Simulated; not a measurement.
## Charge state +2 of F_N in GaN (F-43m)

Aim: the structure, spin and electronic states of F_N in GaN (F-43m) with charge +2. The model is a cell of 54 host atoms with 1 N taken out and 1 F put in.

Program: an electronic-structure code. Level of theory: plane-wave PAW DFT, r2SCAN; relaxation and single points of a defect supercell at fixed charge in a uniform background. Results are calculated unless marked as measured.

**1. The starting structure**

The cell holds 54 atoms: 27 Ga, 26 N and 1 F. Its edges and angles: a = 9.542 Å, b = 9.542 Å, c = 9.542 Å, α = 60.0°, β = 60.0°, γ = 60.0°. It derives from GaN (space group F-43m). Nearest the centre at fractional (0.417, 0.417, 0.417): F28 at 0.00 Å, Ga29 at 1.95 Å, Ga45 at 1.95 Å, Ga33 at 1.95 Å, Ga27 at 1.95 Å, N46 at 3.18 Å, N34 at 3.18 Å, N16 at 3.18 Å. The cell carries charge +2.

Structure file:

```xyz
54
Lattice="0.0000 6.7473 6.7473 6.7473 0.0000 6.7473 6.7473 6.7473 0.0000" Properties=species:S:1:pos:R:3 pbc="T T T"
Ga    0.0000    0.0000    0.0000
N     1.1245    1.1245    1.1245
Ga    2.2491    2.2491    0.0000
N     3.3736    3.3736    1.1245
Ga    4.4982    4.4982    0.0000
N     5.6227    5.6227    1.1245
Ga    2.2491    0.0000    2.2491
N     3.3736    1.1245    3.3736
Ga    4.4982    2.2491    2.2491
N     5.6227    3.3736    3.3736
Ga    6.7473    4.4982    2.2491
N     7.8718    5.6227    3.3736
Ga    4.4982    0.0000    4.4982
N     5.6227    1.1245    5.6227
Ga    6.7473    2.2491    4.4982
N     7.8718    3.3736    5.6227
Ga    8.9964    4.4982    4.4982
N    10.1209    5.6227    5.6227
Ga    0.0000    2.2491    2.2491
N     1.1245    3.3736    3.3736
Ga    2.2491    4.4982    2.2491
N     3.3736    5.6227    3.3736
Ga    4.4982    6.7473    2.2491
N     5.6227    7.8718    3.3736
Ga    2.2491    2.2491    4.4982
N     3.3736    3.3736    5.6227
Ga    4.4982    4.4982    4.4982
F     5.6227    5.6227    5.6227
Ga    6.7473    6.7473    4.4982
N     7.8718    7.8718    5.6227
Ga    4.4982    2.2491    6.7473
N     5.6227    3.3736    7.8718
Ga    6.7473    4.4982    6.7473
N     7.8718    5.6227    7.8718
Ga    8.9964    6.7473    6.7473
N    10.1209    7.8718    7.8718
Ga    0.0000    4.4982    4.4982
N     1.1245    5.6227    5.6227
Ga    2.2491    6.7473    4.4982
N     3.3736    7.8718    5.6227
Ga    4.4982    8.9964    4.4982
N     5.6227   10.1209    5.6227
Ga    2.2491    4.4982    6.7473
N     3.3736    5.6227    7.8718
Ga    4.4982    6.7473    6.7473
N     5.6227    7.8718    7.8718
Ga    6.7473    8.9964    6.7473
N     7.8718   10.1209    7.8718
Ga    4.4982    4.4982    8.9964
N     5.6227    5.6227   10.1209
Ga    6.7473    6.7473    8.9964
N     7.8718    7.8718   10.1209
Ga    8.9964    8.9964    8.9964
N    10.1209   10.1209   10.1209
```

Known beforehand: the electronic dielectric constant, 6.00, and the static one, 10.56, computed on the host (DFPT, PBEsol, on the r2SCAN cell), and a cell off the functional's own equilibrium shifts the ionic part.

The cell's shortest repeat is 9.5 Å.

**2. Geometry, r2SCAN**

Random displacements of about 0.05 Å break the site symmetry at the start, so that the relaxation can reach a distorted minimum if there is one. Forces are taken on a 2×2×2 shifted mesh. The cell holds 2 electrons fewer than the neutral one, with a uniform background that keeps it neutral on the whole.

Contents of qp2.relax/input.yaml:

```yaml
crystal:
  lattice:
    - [0.0, 2.24909694, 2.24909694]
    - [2.24909694, 0.0, 2.24909694]
    - [2.24909694, 2.24909694, 0.0]
  atoms:
    - { symbol: Ga, position: [0.0, 0.0, 0.0] }
    - { symbol: "N", position: [0.25, 0.25, 0.25] }
  supercell: [3, 3, 3]
  defects: [{ substitution: { at: 27, symbol: F } }]
total_charge: 2
basis:
  ecutwfc: 500
  xc_grid: 2
hamiltonian:
  xc: r2scan
  pseudopotentials: { kind: paw, paw: { folder: soft_1 } }
kpoints:
  mp_grid: { grid: [2, 2, 2], shift: [0.5, 0.5, 0.5] }
scf:
  occupations: { method: fixed }
  max_iter: 60
output:
  forces: true
  charged_corrections: { epsilon: 6.0, static_epsilon: 10.56 }
relax:
  f_tol: 0.02
  max_steps: 80
  random_displacement: { amplitude: 0.05, seed: 7479 }
checkpoint:
  write: "../qp2.relax.run"
  compress: false
  write_wavefunctions: true
  write_every: 100000
```

The run is started by

```console
$ dft run input.yaml --threads 4 --pin off --max-ram 15073MiB --backend cpu --events-out ev --progress --plain --runs-dir out
```

Numbers of over 12 decimals in the logs are rounded to 6 here.

The log of the run:

```text
[... repeated set-up lines and file paths are left out, and long positions are rounded to six places ...]
Engine: dft, x86_64-unknown-linux-gnu
Pseudopotentials: kind: paw
Pseudopotential: Ga, paw, valence charge 13, recommended cutoff 500 eV (meta_gga), soft_1/Ga.paw
Pseudopotential: N, paw, valence charge 5, recommended cutoff 500 eV (meta_gga), soft_1/N.paw
Pseudopotential: F, paw, valence charge 7, recommended cutoff 500 eV (meta_gga), soft_1/F.paw
Functional definition: r2SCAN
  parameter k0 = 0.174
  parameter k1 = 0.065
  parameter a1 = 4.9479
  exchange = r2scan_x(k0 = k0, k1 = k1, a1 = a1)
  correlation = r2scan_c
Crystal: 54 atoms, lattice volume = 614.353 Å³
Basis set: ecut = 500 eV, 15593 PW (Γ), exchange–correlation on 144×144×144 points (8 copies of the dense FFT grid, shifted against one another)
Bands: 297, of which v1, the nominal top of the filled ones, is band 243 counted from 1 (242 counted from 0)
Symmetry: 1 space group operations
k-points: 4 of 8 (time reversal used)
Non-local potential: Ga, projectors of the file, l = 0: 2, l = 1: 2, l = 2: 3, l = 3: 1
Non-local potential: N, projectors of the file, l = 0: 2, l = 1: 2, l = 2: 1
Non-local potential: F, projectors of the file, l = 0: 2, l = 1: 2, l = 2: 1
PAW form: soft (Blöchl's): semilocal exchange-correlation on the pseudo side does not see the compensation charge
PAW frozen core: Ga, regenerated for the run's functional (the file was generated under x = pbe(κ = 0.804, μ = 0.219515), c = pbe(β = 0.066725))
PAW frozen core: N, regenerated for the run's functional (the file was generated under x = pbe(κ = 0.804, μ = 0.219515), c = pbe(β = 0.066725))
PAW frozen core: F, regenerated for the run's functional (the file was generated under x = pbe(κ = 0.804, μ = 0.219515), c = pbe(β = 0.066725))
PAW one-centre angular grid: Ga, 590 points (default); XC on 160 Gauss nodes
PAW one-centre angular grid: N, 302 points (default); XC on 160 Gauss nodes
PAW one-centre angular grid: F, 302 points (default); XC on 160 Gauss nodes
Initial density: superposition of atomic densities (chi_scale 0.1, normalization cell, long waves kept (reshape's long-wave potential 0.50 eV rms))
Initial wavefunctions: pseudopotential atomic-orbital guess
Functional: x = r2scan, c = r2scan; τ floored in thin density (d = 2e-4 eV/Å³)
SCF iter   1: F=—  HF=-113242.515568 eV  |F-HF|=—  |Δ(HF+E_count)|=         —  Δρ=1.62e-1  dr2=1.66e2  dr2_τ=9.39e0  ethr=3.10e-3  ⟨swp⟩=4.0  Hψ=3125  notcnv=0  defer=205
preconditioner: auto → Resta (q_TF=auto, 2.624 Å⁻¹)  ε∞=4.3  [insulator: Δε(μ)=0.854 eV  Ē_g=18.251 eV  n_scr=168 (ndim 8)  ℏωp=33.0 eV  f_vac=0.000  ε∞_Penn≈4.3]
SCF iter   2: F=—  HF=-113207.480127 eV  |F-HF|=—  |Δ(HF+E_count)|=    3.50e1  Δρ=7.28e-2  dr2=2.09e1  dr2_τ=2.56e0  ethr=3.10e-3  ⟨swp⟩=3.8  Hψ=2637  notcnv=0  defer=205
SCF iter   3: F=—  HF=-113204.742524 eV  |F-HF|=—  |Δ(HF+E_count)|=    2.74e0  Δρ=3.09e-2  dr2=5.36e0  dr2_τ=1.67e-1  ethr=3.10e-3  ⟨swp⟩=3.8  Hψ=2540  notcnv=0  defer=208
SCF iter   4: F=—  HF=-113204.083405 eV  |F-HF|=—  |Δ(HF+E_count)|=   6.59e-1  Δρ=6.74e-3  dr2=3.83e-1  dr2_τ=3.72e-2  ethr=1.10e-3  ⟨swp⟩=3.8  Hψ=2303  notcnv=0  defer=208
SCF iter   5: F=—  HF=-113204.109472 eV  |F-HF|=—  |Δ(HF+E_count)|=   2.61e-2  Δρ=3.65e-3  dr2=5.02e-2  dr2_τ=2.60e-3  ethr=7.88e-5  ⟨swp⟩=4.0  Hψ=1981  notcnv=0  defer=208
SCF iter   6: F=—  HF=-113204.129851 eV  |F-HF|=—  |Δ(HF+E_count)|=   2.04e-2  Δρ=1.31e-3  dr2=7.23e-3  dr2_τ=3.93e-4  ethr=1.03e-5  ⟨swp⟩=3.0  Hψ=2128  notcnv=0  defer=208
SCF iter   7: F=—  HF=-113204.121862 eV  |F-HF|=—  |Δ(HF+E_count)|=   7.99e-3  Δρ=4.27e-4  dr2=7.71e-4  dr2_τ=6.19e-5  ethr=1.49e-6  ⟨swp⟩=3.5  Hψ=2124  notcnv=0  defer=208
SCF iter   8: F=—  HF=-113204.122119 eV  |F-HF|=—  |Δ(HF+E_count)|=   2.57e-4  Δρ=1.30e-4  dr2=8.32e-5  dr2_τ=1.01e-5  ethr=1.59e-7  ⟨swp⟩=2.0  Hψ=1968  notcnv=0  defer=208
SCF iter   9: F=—  HF=-113204.122147 eV  |F-HF|=—  |Δ(HF+E_count)|=   2.76e-5  Δρ=5.45e-5  dr2=1.81e-5  dr2_τ=2.58e-6  ethr=1.71e-8  ⟨swp⟩=2.0  Hψ=1961  notcnv=0  defer=208
SCF iter  10: F=-113204.122144 eV  HF=-113204.122145 eV  |F-HF|=7.80e-7  |Δ(HF+E_count)|=   2.18e-6  Δρ=1.78e-5  dr2=1.81e-6  dr2_τ=2.75e-7  ethr=2.06e-9  ⟨swp⟩=3.8  Hψ=3287  notcnv=0
SCF 1 converged in 10 iterations: F = -113204.122144 eV  dr2 = 1.81e-6
  greatest PAW one-centre occupation: 0.995 electrons in one spin orbital (limit 2), on the Ga atom at site 28 (counted from 0), in its partial waves of l = 2
relax step   1: F+E_penalty+E_count = -113204.12214412 eV  Δ(F+E_penalty+E_count) = +0.000e0 eV  max|allowed force component| = 4.031e0 eV/Å  Δτ_max = 0.0000 Å  (10 SCF iters, dr2 threshold 1.00e-5 eV, accepted)
[... the SCF cycles and remarks between the steps are left out from here to the last step ...]
relax step   2: F+E_penalty+E_count = -113206.68234053 eV  Δ(F+E_penalty+E_count) = -2.560e0 eV  max|allowed force component| = 1.737e0 eV/Å  Δτ_max = 0.1388 Å  (7 SCF iters, dr2 threshold 1.00e-4 eV, accepted)
relax step   3: F+E_penalty+E_count = -113207.41028097 eV  Δ(F+E_penalty+E_count) = -7.279e-1 eV  max|allowed force component| = 5.605e-2 eV/Å  Δτ_max = 0.1447 Å  (6 SCF iters, dr2 threshold 1.00e-4 eV, accepted)
relax step   4: F+E_penalty+E_count = -113207.41033151 eV  Δ(F+E_penalty+E_count) = -5.054e-5 eV  max|allowed force component| = 5.653e-2 eV/Å  Δτ_max = 0.0000 Å  (5 SCF iters, accepted)
relax step   5: F+E_penalty+E_count = -113207.41152513 eV  Δ(F+E_penalty+E_count) = -1.194e-3 eV  max|allowed force component| = 2.805e-2 eV/Å  Δτ_max = 0.0120 Å  (7 SCF iters, accepted)
SCF iter   1: F=—  HF=-113207.411650 eV  |F-HF|=—  |Δ(HF+E_count)|=         —  Δρ=2.64e-4  dr2=1.87e-4  dr2_τ=1.70e-4  ethr=2.83e-7  ⟨swp⟩=4.0  Hψ=2688  notcnv=0  defer=208
SCF iter   2: F=—  HF=-113207.411748 eV  |F-HF|=—  |Δ(HF+E_count)|=   9.85e-5  Δρ=1.32e-4  dr2=3.91e-5  dr2_τ=7.32e-7  ethr=3.85e-8  ⟨swp⟩=2.0  Hψ=2185  notcnv=0  defer=184
SCF iter   3: F=—  HF=-113207.411710 eV  |F-HF|=—  |Δ(HF+E_count)|=   3.83e-5  Δρ=2.26e-5  dr2=4.53e-6  dr2_τ=4.33e-7  ethr=8.04e-9  ⟨swp⟩=2.0  Hψ=1976  notcnv=0  defer=184
SCF iter   4: F=—  HF=-113207.411710 eV  |F-HF|=—  |Δ(HF+E_count)|=   3.42e-8  Δρ=9.69e-6  dr2=7.74e-7  dr2_τ=6.23e-8  ethr=9.31e-10  ⟨swp⟩=2.0  Hψ=1976  notcnv=0  defer=184
SCF iter   5: F=—  HF=-113207.411710 eV  |F-HF|=—  |Δ(HF+E_count)|=   3.78e-8  Δρ=3.89e-6  dr2=1.42e-7  dr2_τ=3.27e-9  ethr=1.59e-10  ⟨swp⟩=2.0  Hψ=1976  notcnv=0  defer=184
SCF iter   6: F=-113207.411710 eV  HF=-113207.411710 eV  |F-HF|=2.37e-8  |Δ(HF+E_count)|=   1.09e-9  Δρ=1.81e-6  dr2=1.80e-8  dr2_τ=1.14e-9  ethr=2.06e-11  ⟨swp⟩=4.0  Hψ=3590  notcnv=0
SCF 6 converged in 6 iterations: F = -113207.411710 eV  dr2 = 1.80e-8
relax step   6: F+E_penalty+E_count = -113207.41170973 eV  Δ(F+E_penalty+E_count) = -1.846e-4 eV  max|allowed force component| = 7.009e-4 eV/Å  Δτ_max = 0.0011 Å  (6 SCF iters, accepted)
NSCF: frozen V_eff on 4 k-points
the band table was solved once a step of the walk had ended and its energy, with any forces and stress, was formed, with the checks that follow a solve (4630 applications of the Hamiltonian). They found nothing against the state; [...]
iter 1 solved again at ethr=3.71e-12 eV; its pass at ethr=3.10e-3 eV (dr2=1.80e-8 eV) is discarded
SCF iter   1: F=—  HF=-113207.411710 eV  |F-HF|=—  |Δ(HF+E_count)|=         —  Δρ=1.81e-6  dr2=1.80e-8  dr2_τ=1.14e-9  ethr=3.71e-12  ⟨swp⟩=2.0  Hψ=4244  notcnv=0
SCF iter   2: F=-113207.411710 eV  HF=-113207.411710 eV  |F-HF|=4.66e-10  |Δ(HF+E_count)|=   7.70e-9  Δρ=7.80e-7  dr2=4.05e-9  dr2_τ=2.58e-10  ethr=3.71e-12  ⟨swp⟩=3.8  Hψ=3180  notcnv=0
SCF 7 converged in 2 iterations: F = -113207.411710 eV  dr2 = 4.05e-9
NSCF: frozen V_eff on 4 k-points
the band table was solved once a step of the walk had ended and its energy, with any forces and stress, was formed, with the checks that follow a solve (3563 applications of the Hamiltonian). They found nothing against the state; [...]
SCF converged after 2 iterations
Free energy (F): -113207.411710 eV
Harris-Foulkes:  -113207.411710 eV  (|F-HF|=4.66e-10)
Internal energy: -113207.411710 eV  (E = F + TS)
E sigma→0 (E₀):  -113207.411710 eV
Fermi energy:    9.328036 eV
--- Per-component energies (eV) ---
  E_band       = -461.558291
  E_kinetic    = 6538.385410
  E_local      = -38580.984026  (includes V_loc(G=0)·N_el)
  E_nonlocal   = -1385.211771
  E_hartree    = 24396.849631
  E_xc         = -3126.780956
  E_vxc        = -3782.314495  (∫ρ·V_xc dr)
  E_paw        = -57889.926274  (= ΣΔE_a)
  E_vpaw       = -12252.943250  (= ΣTr[D̂ρ^β])
  E_aug_tail   = 0.000718  (compensation charges beyond the density's cutoff)
  E_vtau       = 207.810076  (kinetic-family band-sum trace: ∫τ·v_τ [+ j·A + Jᵃ·Aᵃ] dr)
  E_ewald      = -43141.311601
  E_core_change = -18.432841  (= ΣΔE_core)
  E_smearing   = -0.000000  (= −TS)
  E_closure    = 0.000000  (closes the sum)
  E_deformation_potential = 36.110512  (in the stress; not in F)
  Σ components = -113207.411710   (vs F -113207.411710, Δ=0.00e0)
--- Forces (eV/Å), atoms counted from 1 ---
  atom   1  Ga     0.00000528    -0.00002740    -0.00008407
  atom   2  N      0.00008787    -0.00011870     0.00006556
  [... 9 atoms left out ...]
  atom  12  N      0.00007065    -0.00005691    -0.00013396
  [... 3 atoms left out ...]
  atom  16  N     -0.00007403    -0.00027497    -0.00015140
  [... 10 atoms left out ...]
  atom  27  Ga    -0.00008678     0.00019665    -0.00004916
  atom  28  F     -0.00042529     0.00005229    -0.00008955
  atom  29  Ga     0.00000625     0.00014488    -0.00023687
  atom  30  N      0.00049396     0.00043996     0.00032375
  [... 2 atoms left out ...]
  atom  33  Ga     0.00014698     0.00003050    -0.00005819
  atom  34  N      0.00072882     0.00020916     0.00051208
  [... 10 atoms left out ...]
  atom  45  Ga    -0.00009323     0.00031126    -0.00010681
  atom  46  N      0.00013047     0.00065028     0.00055202
  [... 8 atoms left out ...]
  max |Σ_I F_I| component: 4.11e-3 eV/Å
--- Charged-cell corrections in eV (Makov–Payne, q = +2.000 e, ε = 10.560) ---
  F (periodic)     = -113207.411710  (uncorrected; the corrections below are reported, never added to it)
  E_corr1          = +0.926584  (monopole, q²α_M/2εL)
  F Makov-Payne    = -113206.485126  (F + E_corr1; no measured alignment; for a localised charge, not one spread in a band: unchecked)
  no potential alignment in this run, which stands beside a crystal: run the host's input off dft write-host-input, and read the two finished runs by dft place-levels (neither reads a slab, a wire or a sheet, whose cell leaves a vacuum)
--- Band table (eV) ---
  k-point 0: bands = ["-16.9723", "-7.3036", "-6.8883", "-6.7597", [... 289 left out ...] "18.6612", "18.8457", "18.9891", "19.8910"]
  k-point 1: bands = ["-16.9723", "-7.1357", "-6.9950", "-6.8709", [... 289 left out ...] "18.5417", "18.5558", "19.1456", "19.3623"]
  [... further k-points left out ...]
--- Relaxed structure (6 steps of the walk, 6 accepted, 0 SCFs on fresh bases) ---
  F+E_penalty+E_count = -113207.41170973 eV   max|allowed force component| = 7.009e-4 eV/Å
  atoms:
    - { symbol: Ga, position: [-0.000542, -0.000166, -0.000773] }
    - { symbol: N, position: [0.083086, 0.083462, 0.082859] }
    [... 9 atoms left out ...]
    - { symbol: N, position: [0.082526, 0.417820, 0.748208] }
    [... 3 atoms left out ...]
    - { symbol: N, position: [0.082525, 0.748817, 0.417216] }
    [... 10 atoms left out ...]
    - { symbol: Ga, position: [0.322732, 0.323116, 0.322506] }
    - { symbol: F, position: [0.416421, 0.416825, 0.416206] }
    - { symbol: Ga, position: [0.322726, 0.323105, 0.697443] }
    - { symbol: N, position: [0.417450, 0.417828, 0.748212] }
    [... 2 atoms left out ...]
    - { symbol: Ga, position: [0.322725, 0.698057, 0.322493] }
    - { symbol: N, position: [0.417451, 0.748819, 0.417220] }
    [... 10 atoms left out ...]
    - { symbol: Ga, position: [0.697674, 0.323107, 0.322492] }
    - { symbol: N, position: [0.748437, 0.417830, 0.417221] }
    [... 8 atoms left out ...]
```

Elapsed: 6.2 min, on 4 threads of Intel Xeon Platinum 8375C at 2.90GHz (Ice Lake), shared host; peak memory 5.3 GiB; 23 min of CPU time.

Relaxation path:

```csv
step,energy less that of the first step (eV),largest force component (eV/Å)
1,0.0000,4.0306
2,-2.5602,1.7369
3,-3.2881,0.0560
4,-3.2882,0.0565
5,-3.2894,0.0281
6,-3.2896,0.0007
```

The atoms that moved most (Å, from the sites as typed, ahead of the random displacement, the mean shift of all atoms taken out):

```csv
atom,dx,dy,dz,length
Ga33,0.140,-0.140,0.140,0.243
Ga45,-0.140,0.140,0.140,0.243
Ga29,0.140,0.140,-0.140,0.243
Ga27,-0.140,-0.140,-0.140,0.243
Ga49,0.002,0.002,0.021,0.021
Ga41,0.002,0.021,0.002,0.021
Ga11,-0.002,0.002,-0.021,0.021
Ga43,-0.021,0.002,-0.002,0.021
```

The largest force component ends at 0.0007 eV/Å, within the tolerance of 0.02 eV/Å. The energy fell by 3.29 eV, counted from the randomly displaced start.

Neighbours of F28 at the end:

```
atom  distance (Å)
Ga27         2.190
Ga33         2.191
Ga29         2.191
Ga45         2.191
 N10         3.177
 N26         3.177
 N22         3.177
 N16         3.177
 N12         3.177
 N32         3.177
 N24         3.177
 N44         3.177
 N40         3.177
 N34         3.178
 N30         3.178
 N46         3.178
```

(Part 1 of 2 ends here.)

[Logs are printed without paths, hosts, clocks, repeated set-up lines and the standing remarks that a program may print on its own settings, such as how far it seeks lower states.]

[Hosts, paths, dates, database ids (printed as entryN), source tags and the programs' standing remarks are cut or masked in the printed files.]

[A defect's name tells the site on which it was built; relaxed atoms can leave that site.]

[For some hosts the program warned that the k-mesh of the response run may be too coarse for force constants and the static dielectric constant; such warnings are not shown here.]
